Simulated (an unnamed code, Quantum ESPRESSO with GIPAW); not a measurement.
# ZnHLi13O8: NMR lines of the sites in substituted Li6ZnO4

Which local units give which NMR lines? A small periodic model is made and every site computed. The system is ZnHLi13O8, made from Li6ZnO4: one Zn replaced by Li, one H put on a neighbouring O.

## (1) Relaxation by DFT

Shieldings move by ppm for hundredths of an ångström, so the atoms must first be relaxed by DFT. Cell and atoms are free. D3 dispersion is added for the weak contacts.

This step: DFT, PBE-D3(BJ), plane waves, PAW, scalar-relativistic, relaxation; PAW set soft_1 (unnamed code).

Input file input.yaml:

```yaml
crystal:
  lattice:
    - [6.47904, 0.0, 0.0]
    - [0.0, 6.47904, 0.0]
    - [0.0, 0.0, 4.606908]
  atoms:
    - { symbol: Zn, position: [0.995986, 0.006202, 0.499537] }
    - { symbol: H, position: [0.628432, 0.480092, 0.307786] }
    - { symbol: Li, position: [0.503176, 0.501435, 0.005329] }
    - { symbol: Li, position: [0.782404, 0.215665, 0.998231] }
    - { symbol: Li, position: [0.996686, 0.499202, 0.955944] }
    - { symbol: Li, position: [0.511759, 0.996444, 0.548835] }
    - { symbol: Li, position: [0.725502, 0.714518, 0.502988] }
    - { symbol: Li, position: [0.276924, 0.285567, 0.496294] }
    - { symbol: Li, position: [0.207146, 0.771212, 0.996833] }
    - { symbol: Li, position: [0.71879, 0.284186, 0.4994] }
    - { symbol: Li, position: [0.786986, 0.784468, 0.996106] }
    - { symbol: Li, position: [0.223392, 0.226211, 0.996663] }
    - { symbol: Li, position: [0.285942, 0.717326, 0.498233] }
    - { symbol: Li, position: [0.506105, 0.999082, 0.045937] }
    - { symbol: Li, position: [0.00307, 0.502559, 0.454731] }
    - { symbol: O, position: [0.766352, 0.49831, 0.206916] }
    - { symbol: O, position: [0.266363, 0.998662, 0.273499] }
    - { symbol: O, position: [0.499949, 0.765847, 0.791987] }
    - { symbol: O, position: [0.997603, 0.743303, 0.725216] }
    - { symbol: O, position: [0.988455, 0.262387, 0.712242] }
    - { symbol: O, position: [0.230365, 0.493465, 0.2153] }
    - { symbol: O, position: [0.501691, 0.231739, 0.776715] }
    - { symbol: O, position: [0.738821, 0.002191, 0.290044] }
  symmetry: { detect: false }
kpoints:
  mp_grid: { grid: [2, 2, 2] }
scf:
  occupations: { method: fermi_dirac, width: 0.05 }
hamiltonian:
  xc: pbe
  dispersion: d3bj
  pseudopotentials: { kind: paw, paw: { folder: soft_1 } }
output:
  forces: true
  stress: true
relax:
  f_tol: 0.03
  max_steps: 100
  escape_saddle: false
  cell: { stress_tol: 0.3, fix: [] }
```

Started as:

```bash
$ dft run input.yaml --threads 4 --pin off --max-ram 14336MiB --backend cpu --events-out ev --progress --plain --runs-dir out
```

Numbers of over 12 decimals in the logs are rounded to 6 here.

Log:

```text
Engine: dft, aarch64-unknown-linux-gnu
Pseudopotentials: kind: paw
Pseudopotential: Zn, paw, valence charge 12, recommended cutoff 420 eV (normal), soft_1/Zn.paw
Pseudopotential: H, paw, valence charge 1, recommended cutoff 420 eV (normal), soft_1/H.paw
Pseudopotential: Li, paw, valence charge 3, recommended cutoff 420 eV (normal), soft_1/Li.paw
Pseudopotential: O, paw, valence charge 6, recommended cutoff 420 eV (normal), soft_1/O.paw
Functional definition: PBE
  parameter kappa = 0.804
  parameter beta = 0.066725
  exchange = pbe_x(kappa = kappa, mu = beta*pi^2/3)
  correlation = pbe_c(beta = beta)
Crystal: 23 atoms, lattice volume = 193.389 Å³
Basis set: ecut = 420 eV, 3803 PW (Γ), exchange–correlation on 90×90×64 points (8 copies of the dense FFT grid, shifted against one another)
Bands: 73, of which v1, the nominal top of the filled ones, is band 50 counted from 1 (49 counted from 0)
Symmetry: 1 space group operations
k-points: 8
Non-local potential: Zn, projectors of the file, l = 0: 2, l = 1: 2, l = 2: 3, l = 3: 1
Non-local potential: H, projectors of the file, l = 0: 2, l = 1: 1
Non-local potential: Li, projectors of the file, l = 0: 3, l = 1: 2, l = 2: 1
Non-local potential: O, projectors of the file, l = 0: 2, l = 1: 2, l = 2: 1
PAW form: soft (Blöchl's): semilocal exchange-correlation on the pseudo side does not see the compensation charge
PAW one-centre angular grid: Zn, 590 points (default); XC on 64 Gauss nodes
PAW one-centre angular grid: H, 110 points (default); XC on 64 Gauss nodes
PAW one-centre angular grid: Li, 110 points (default); XC on 96 Gauss nodes
PAW one-centre angular grid: O, 110 points (default); XC on 64 Gauss nodes
Initial density: superposition of atomic densities (chi_scale 0.1, normalization cell, long waves kept (reshape's long-wave potential 0.24 eV rms))
Initial wavefunctions: pseudopotential atomic-orbital guess
Functional: x = pbe(κ = 0.804, μ = 0.219515), c = pbe(β = 0.066725)
SCF iter   1: F=—  HF=-10563.245209 eV  |F-HF|=—  |Δ(HF+E_count)|=         —  Δρ=8.43e-2  dr2=1.03e1  ethr=3.10e-3  ⟨swp⟩=6.5  Hψ=2622  notcnv=0  defer=64
preconditioner: auto → Resta (q_TF=auto, 2.444 Å⁻¹)  ε∞=3.2  [insulator: Δε(μ)=4.233 eV  Ē_g=15.510 eV  σ=0.050 eV  W_gap=1.00  n_scr=46 (ndim 8)  ℏωp=23.0 eV  f_vac=0.000  D(μ)=0.00/eV (n_scr^D=0)  ε∞_Penn≈3.2]
SCF iter   2: F=—  HF=-10560.583137 eV  |F-HF|=—  |Δ(HF+E_count)|=    2.66e0  Δρ=3.20e-2  dr2=2.70e0  ethr=3.10e-3  ⟨swp⟩=2.5  Hψ=959  notcnv=0  defer=125
SCF iter   3: F=—  HF=-10560.187605 eV  |F-HF|=—  |Δ(HF+E_count)|=   3.96e-1  Δρ=1.68e-2  dr2=6.43e-1  ethr=2.70e-3  ⟨swp⟩=2.0  Hψ=955  notcnv=0  defer=125
SCF iter   4: F=—  HF=-10560.133287 eV  |F-HF|=—  |Δ(HF+E_count)|=   5.43e-2  Δρ=7.60e-3  dr2=7.94e-2  ethr=6.43e-4  ⟨swp⟩=2.4  Hψ=955  notcnv=0  defer=128
SCF iter   5: F=—  HF=-10560.135445 eV  |F-HF|=—  |Δ(HF+E_count)|=   2.16e-3  Δρ=2.96e-3  dr2=1.07e-2  ethr=7.94e-5  ⟨swp⟩=2.0  Hψ=952  notcnv=0  defer=128
SCF iter   6: F=—  HF=-10560.134245 eV  |F-HF|=—  |Δ(HF+E_count)|=   1.20e-3  Δρ=1.09e-3  dr2=1.57e-3  ethr=1.07e-5  ⟨swp⟩=2.4  Hψ=709  notcnv=0  defer=128
SCF iter   7: F=—  HF=-10560.134345 eV  |F-HF|=—  |Δ(HF+E_count)|=   1.01e-4  Δρ=2.03e-4  dr2=5.72e-5  ethr=1.57e-6  ⟨swp⟩=2.0  Hψ=673  notcnv=0  defer=128
SCF iter   8: F=—  HF=-10560.134443 eV  |F-HF|=—  |Δ(HF+E_count)|=   9.77e-5  Δρ=7.40e-5  dr2=7.12e-6  ethr=5.72e-8  ⟨swp⟩=2.0  Hψ=688  notcnv=0  defer=128
SCF iter   9: F=—  HF=-10560.134444 eV  |F-HF|=—  |Δ(HF+E_count)|=   8.32e-7  Δρ=1.07e-5  dr2=1.63e-7  ethr=7.12e-9  ⟨swp⟩=2.0  Hψ=686  notcnv=0  defer=128
SCF iter  10: F=-10560.134444 eV  HF=-10560.134444 eV  |F-HF|=6.63e-9  |Δ(HF+E_count)|=   2.65e-8  Δρ=2.30e-6  dr2=1.07e-8  ethr=1.00e-10  ⟨swp⟩=4.0  Hψ=1633  notcnv=0
SCF 1 converged in 10 iterations: F = -10560.134444 eV  dr2 = 1.07e-8
[...]
basis re-selected at this cell: Δ(F+E_penalty+E_count) = +5.015e-3 eV, ΔP = -0.042 GPa vs the last step (what re-selecting the basis moved, of the pressure what is left beyond the Pulay correction that the steps carried, after the strain that the cell walked since its last selection, with what the two solves' SCF thresholds leave and, on support functions, any second-order correction that the steps lacked; it is no m [...]
SCF converged after 6 iterations
Free energy (F): -10561.418143 eV
Harris-Foulkes:  -10561.418143 eV  (|F-HF|=8.37e-11)
Internal energy: -10561.418143 eV  (E = F + TS)
E sigma→0 (E₀):  -10561.418143 eV
Fermi energy:    5.629876 eV
--- Per-component energies (eV) ---
  E_band       = -1141.009041
  E_kinetic    = 1753.879217
  E_local      = -6645.616639  (includes V_loc(G=0)·N_el)
  E_nonlocal   = 995.212723
  E_hartree    = 2360.248855
  E_xc         = -791.684505
  E_vxc        = -963.651259  (∫ρ·V_xc dr)
  E_paw        = -3518.074515  (= ΣΔE_a)
  E_vpaw       = -1001.338980  (= ΣTr[D̂ρ^β])
  E_aug_tail   = 0.008316  (compensation charges beyond the density's cutoff)
  E_ewald      = -4709.777872
  E_disp       = -5.613724  (pairwise vdW)
  E_smearing   = -0.000000  (= −TS)
  E_closure    = -0.000000  (closes the sum)
  Σ components = -10561.418143   (vs F -10561.418143, Δ=0.00e0)
--- Forces (eV/Å), atoms counted from 1 ---
  atom   1  Zn     0.00566991     0.00126164    -0.00702178
  atom   2  H      0.01173334     0.00217963     0.00342720
  atom   3  Li    -0.00791694    -0.00073177    -0.00643225
  atom   4  Li     0.00177892    -0.00175052     0.00344767
  atom   5  Li    -0.00013082     0.00007610    -0.00396800
  atom   6  Li     0.00046683     0.00068124     0.00225003
  atom   7  Li     0.00236254    -0.01034558    -0.00487738
  atom   8  Li     0.00013146     0.00442987     0.00247337
  atom   9  Li    -0.00165455    -0.00126975     0.00500887
  atom  10  Li     0.00168557     0.00745119    -0.00250546
  atom  11  Li     0.00263421     0.00276446     0.00267396
  atom  12  Li    -0.00109958     0.00075885     0.00513666
  atom  13  Li    -0.00013946    -0.00267575     0.00301852
  atom  14  Li     0.00135273    -0.00049056     0.00002479
[...]
atom  19  O      0.00224761    -0.00726617    -0.00393255
  atom  20  O      0.00237604     0.00617206    -0.00610644
  atom  21  O      0.00302398     0.00134795    -0.00394605
  atom  22  O     -0.01044203     0.00121504     0.00381636
  atom  23  O      0.00015577    -0.00092513     0.00977287
  max |Σ_I F_I| component: 1.75e-6 eV/Å
--- Stress (GPa, compression-positive) ---
       -0.127949       0.007427       0.027449
        0.007427       0.048945      -0.002475
        0.027446      -0.002475       0.074282
  P = ⅓ Tr σ = -0.0016 GPa (-0.016 kbar)
--- Relaxed structure (6 steps of the walk, 6 accepted, 1 SCFs on fresh bases) ---
  F+E_penalty+E_count = -10561.41814329 eV   max|allowed force component| = 1.173e-2 eV/Å   (the final SCF, on the basis selected at the relaxed cell)
  cell:  # Å, volume = 190.3260 Å³
    - [6.327629, -0.000442072, 0.040716]
    - [-0.000442072, 6.517683, 2.1745732361527304e-5]
    - [0.028951, 1.5462258047824833e-5, 4.615102]
  atoms:
    - { symbol: Zn, position: [1.009879, -0.000898359, 0.510201] }
    - { symbol: H, position: [0.594573, 0.498904, 0.293360] }
    - { symbol: Li, position: [0.472247, 0.499181, -0.076705] }
    - { symbol: Li, position: [0.770892, 0.217715, 1.000693] }
    - { symbol: Li, position: [1.009049, 0.499134, 0.963864] }
    - { symbol: Li, position: [0.497220, 0.999158, 0.541706] }
    - { symbol: Li, position: [0.729405, 0.738310, 0.519173] }
    - { symbol: Li, position: [0.290579, 0.280892, 0.492465] }
    - { symbol: Li, position: [0.230532, 0.777261, 0.999274] }
    - { symbol: Li, position: [0.729516, 0.260002, 0.519060] }
    - { symbol: Li, position: [0.770776, 0.780478, 1.000839] }
    - { symbol: Li, position: [0.230548, 0.221102, 0.999324] }
    - { symbol: Li, position: [0.290632, 0.717301, 0.492387] }
    - { symbol: Li, position: [0.502022, 0.999200, 0.033846] }
    - { symbol: Li, position: [0.00618582, 0.499127, 0.473154] }
    - { symbol: O, position: [0.746654, 0.499149, 0.243879] }
    - { symbol: O, position: [0.267857, 0.999173, 0.277647] }
    - { symbol: O, position: [0.503439, 0.763928, 0.777629] }
    - { symbol: O, position: [0.999762, 0.732949, 0.726969] }
    - { symbol: O, position: [0.999831, 0.265312, 0.726980] }
    - { symbol: O, position: [0.244043, 0.499096, 0.219372] }
    - { symbol: O, position: [0.503532, 0.234438, 0.777566] }
    - { symbol: O, position: [0.742723, -0.000837585, 0.282086] }
```

The job ended after 16 s (4 threads of Arm Neoverse V1, shared host; peak memory 0.68 GiB; 54 s of CPU time).

Step by step:

```
step  energy less that of the first step (eV)  largest force component (eV/Å)  pressure (GPa)  volume (Å³)
   1                                   0.0000                          1.8824           -0.78       193.39
   2                                  -0.8355                          1.0547           -0.50       191.84
   3                                  -1.2466                          0.6845           -0.44       190.68
   4                                  -1.2829                          0.1936            0.10       189.87
   5                                  -1.2870                          0.0376            0.05       190.20
   6                                  -1.2887                          0.0120            0.04       190.33
  7*                                  -1.2837                          0.0117            0.00       190.33
```

Relaxation steps marked * repeat the geometry before them on a plane-wave basis chosen anew for their cell, so energy and pressure can jump there.

```csv
cell as run,before,after,change
a (Å),6.479,6.328,-2.3 %
b (Å),6.479,6.518,+0.6 %
c (Å),4.607,4.615,+0.2 %
β (°),90.00,89.27,-0.8 %
volume (Å³/atom),8.41,8.28,-1.6 %
```

The atoms that moved most (Å, as changes of fractional coordinates times the final cell):

```
atom      dx      dy      dz  length
 Li3  -0.198  -0.015  -0.380   0.429
  H2  -0.215   0.123  -0.068   0.256
 O16  -0.124   0.005   0.170   0.210
Li10   0.068  -0.158   0.091   0.195
 Li7   0.025   0.155   0.075   0.174
 Li9   0.148   0.039   0.012   0.154
 Zn1   0.088  -0.046   0.050   0.111
Li11  -0.102  -0.026   0.021   0.108
```

Final coordinates:

```
Zn H Li O
1.0
     6.32763   -0.00044    0.04072
    -0.00044    6.51768    0.00002
     0.02895    0.00002    4.61510
Zn H Li O
1 1 13 8
Direct
  0.00988 0.99910 0.51020
  0.59457 0.49890 0.29336
  0.47225 0.49918 0.92330
  0.77089 0.21771 0.00069
  0.00905 0.49913 0.96386
  0.49722 0.99916 0.54171
  0.72940 0.73831 0.51917
  0.29058 0.28089 0.49246
  0.23053 0.77726 0.99927
  0.72952 0.26000 0.51906
  0.77078 0.78048 0.00084
  0.23055 0.22110 0.99932
  0.29063 0.71730 0.49239
  0.50202 0.99920 0.03385
  0.00619 0.49913 0.47315
  0.74665 0.49915 0.24388
  0.26786 0.99917 0.27765
  0.50344 0.76393 0.77763
  0.99976 0.73295 0.72697
  0.99983 0.26531 0.72698
  0.24404 0.49910 0.21937
  0.50353 0.23444 0.77757
  0.74272 0.99916 0.28209
```

## (2) Field gradients

Nuclei with spin above ½ feel the field gradient, which sets the width and offset of their lines. It is a ground-state property, so one SCF run gives it.

This step: DFT, PBE, plane waves, PAW, scalar-relativistic, field gradients; PAW set soft_1, on the relaxed atoms.

Input file input.yaml:

```yaml
crystal:
  lattice:
    - [6.32762888, -0.00044207, 0.04071613]
    - [-0.00044207, 6.51768339, 2.175e-05]
    - [0.02895112, 1.546e-05, 4.61510228]
  atoms:
    - { symbol: Zn, position: [1.00987943, -0.00089836, 0.51020084] }
    - { symbol: H, position: [0.59457301, 0.49890392, 0.29336019] }
[... 15 atom lines left out ...]
    - { symbol: O, position: [0.50343871, 0.7639285, 0.77762858] }
    - { symbol: O, position: [0.99976226, 0.73294897, 0.72696881] }
    - { symbol: O, position: [0.99983076, 0.26531214, 0.72698005] }
    - { symbol: O, position: [0.24404293, 0.49909581, 0.21937175] }
    - { symbol: O, position: [0.50353242, 0.23443775, 0.7775656] }
    - { symbol: O, position: [0.74272263, -0.00083759, 0.28208576] }
  symmetry: { detect: false }
kpoints:
  mp_grid: { grid: [3, 3, 3] }
scf:
  occupations: { method: fixed }
hamiltonian:
  xc: pbe
  pseudopotentials: { kind: paw, frozen_core: stored, paw: { folder: soft_1 } }
output:
  forces: true
  stress: true
  efg:
    quadrupole_moments_barn: { Zn: 0.122, H: 0.00285783, Li: -0.0401, O: -0.02558 }
  write_density: true
  write_potential: true
  elf: true
  volumetric_format: npy
```

Log:

```text
[... set-up, SCF cycles and energies left out ...]
--- PAW observables at the nuclei: V_zz in 10²¹ V/m², potentials from the cell's mean, atoms counted from 1 ---
  atom   1  Zn V_zz =    +2.953563   η = 0.6256   by run symmetry: not_imposed   C_q = +8.7129 MHz
            electrostatic potential = -3939.940392 V   contact ρ = none
  atom   2  H  V_zz =    +3.582225   η = 0.0268   by run symmetry: not_imposed   C_q = +0.2475 MHz
            electrostatic potential = -35.786115 V   contact ρ = none
  atom   3  Li V_zz =    +0.452824   η = 0.6670   by run symmetry: not_imposed   C_q = -0.4391 MHz
            electrostatic potential = -168.403177 V   contact ρ = none
  atom   4  Li V_zz =    +0.256623   η = 0.2323   by run symmetry: not_imposed   C_q = -0.2488 MHz
            electrostatic potential = -167.705014 V   contact ρ = none
  atom   5  Li V_zz =    +0.231228   η = 0.4722   by run symmetry: not_imposed   C_q = -0.2242 MHz
            electrostatic potential = -167.743966 V   contact ρ = none
  atom   6  Li V_zz =    +0.075816   η = 0.7092   by run symmetry: not_imposed   C_q = -0.0735 MHz
            electrostatic potential = -168.798492 V   contact ρ = none
  atom   7  Li V_zz =    -0.192539   η = 0.6998   by run symmetry: not_imposed   C_q = +0.1867 MHz
            electrostatic potential = -167.816533 V   contact ρ = none
  atom   8  Li V_zz =    -0.256926   η = 0.5223   by run symmetry: not_imposed   C_q = +0.2491 MHz
            electrostatic potential = -167.934299 V   contact ρ = none
  atom   9  Li V_zz =    +0.116436   η = 0.4667   by run symmetry: not_imposed   C_q = -0.1129 MHz
            electrostatic potential = -168.050869 V   contact ρ = none
  atom  10  Li V_zz =    -0.192402   η = 0.7029   by run symmetry: not_imposed   C_q = +0.1866 MHz
            electrostatic potential = -167.816751 V   contact ρ = none
  atom  11  Li V_zz =    +0.255776   η = 0.2323   by run symmetry: not_imposed   C_q = -0.2480 MHz
            electrostatic potential = -167.704096 V   contact ρ = none
  atom  12  Li V_zz =    +0.115760   η = 0.4750   by run symmetry: not_imposed   C_q = -0.1122 MHz
            electrostatic potential = -168.051942 V   contact ρ = none
  atom  13  Li V_zz =    -0.257523   η = 0.5247   by run symmetry: not_imposed   C_q = +0.2497 MHz
            electrostatic potential = -167.932328 V   contact ρ = none
  atom  14  Li V_zz =    +0.110311   η = 0.5788   by run symmetry: not_imposed   C_q = -0.1070 MHz
            electrostatic potential = -168.488125 V   contact ρ = none
  atom  15  Li V_zz =    +0.191945   η = 0.3558   by run symmetry: not_imposed   C_q = -0.1861 MHz
            electrostatic potential = -167.999139 V   contact ρ = none
  atom  16  O  V_zz =   +13.357950   η = 0.0762   by run symmetry: not_imposed   C_q = -8.2622 MHz
            electrostatic potential = -618.152104 V   contact ρ = none
  atom  17  O  V_zz =    +4.003884   η = 0.3178   by run symmetry: not_imposed   C_q = -2.4765 MHz
            electrostatic potential = -619.965192 V   contact ρ = none
  atom  18  O  V_zz =    -1.258354   η = 0.6974   by run symmetry: not_imposed   C_q = +0.7783 MHz
            electrostatic potential = -620.578180 V   contact ρ = none
  atom  19  O  V_zz =    +4.351820   η = 0.1200   by run symmetry: not_imposed   C_q = -2.6917 MHz
            electrostatic potential = -619.779537 V   contact ρ = none
  atom  20  O  V_zz =    +4.352018   η = 0.1186   by run symmetry: not_imposed   C_q = -2.6918 MHz
            electrostatic potential = -619.780255 V   contact ρ = none
  atom  21  O  V_zz =    +1.425355   η = 0.4297   by run symmetry: not_imposed   C_q = -0.8816 MHz
            electrostatic potential = -620.317373 V   contact ρ = none
  atom  22  O  V_zz =    -1.258812   η = 0.6958   by run symmetry: not_imposed   C_q = +0.7786 MHz
            electrostatic potential = -620.578372 V   contact ρ = none
  atom  23  O  V_zz =    +4.046107   η = 0.3639   by run symmetry: not_imposed   C_q = -2.5026 MHz
            electrostatic potential = -619.882798 V   contact ρ = none
--- Band table (eV; the first three rows and the last of 14) ---
[...]
```

Wall time 14 s (4 threads); peak memory 0.64 GiB; 53 s of CPU time.

The largest coupling is 8.7 MHz, on Zn1 (Zn[4]).

Electrostatic potential energy in the ac plane at fractional y = 0.499, with atoms of H and Li and O within 0.2 Å of it. With pseudopotentials it is smooth inside the atoms' cores, unlike the true potential.

Ten even steps from '0' (-34 eV) to '9' (8 eV), each cell a mean:
```
037999840169999972
468999852379999985
889999986789999998
999999999999999999
789999999999999998
358999999999999974
037999999999999962
258999999977878974
788524899722202787
998100699832000499
898201699887201699
679745998889867987
148999964479999973
```
Columns run along a (6.3 Å; values clipped at the 3rd and 97th percentile), rows up along c (4.6 Å). Atoms in or near the plane, at fractional coordinates: H at (0.59, 0.29), Li at (0.47, 0.92), Li at (0.01, 0.96), Li at (0.01, 0.47), O at (0.75, 0.24), O at (0.24, 0.22).

ELF in the ac plane at fractional y = 0.499, with atoms of H and Li and O within 0.2 Å of it. It is the smooth field of the valence electrons, not physical close to the nuclei.

Ten even steps from '0' (0.02) to '9' (0.96), each cell a mean:
```
940132039810011006
200000027500000001
000000000000000000
000000000000000000
000000000000000000
410011000000011002
940354310012355207
612787630267678613
016888751499768830
048746861399736850
047757861157767740
115888730014788610
821577303201466205
```
Columns run along a (6.3 Å), rows up along c (4.6 Å). Atoms in or near the plane, at fractional coordinates: H at (0.59, 0.29), Li at (0.47, 0.92), Li at (0.01, 0.96), Li at (0.01, 0.47), O at (0.75, 0.24), O at (0.24, 0.22).

(Part 1 of 2 ends here.)

[Banner, clock, file and message-heading lines were taken out of the pw.x and gipaw.x logs.]

[Logs are printed without paths, hosts, clocks, repeated set-up lines and the standing remarks that a program may print on its own settings, such as how far it seeks lower states.]

[Hosts, paths, dates, database ids (printed as entryN), source tags and the programs' standing remarks are cut or masked in the printed files.]

[Where a shifted k mesh is named, it is that of the shielding runs; field gradients and relaxations by the unnamed code can have run on the unshifted mesh.]

[This study's Quantum ESPRESSO runs used a patched development version (8.0dev).]
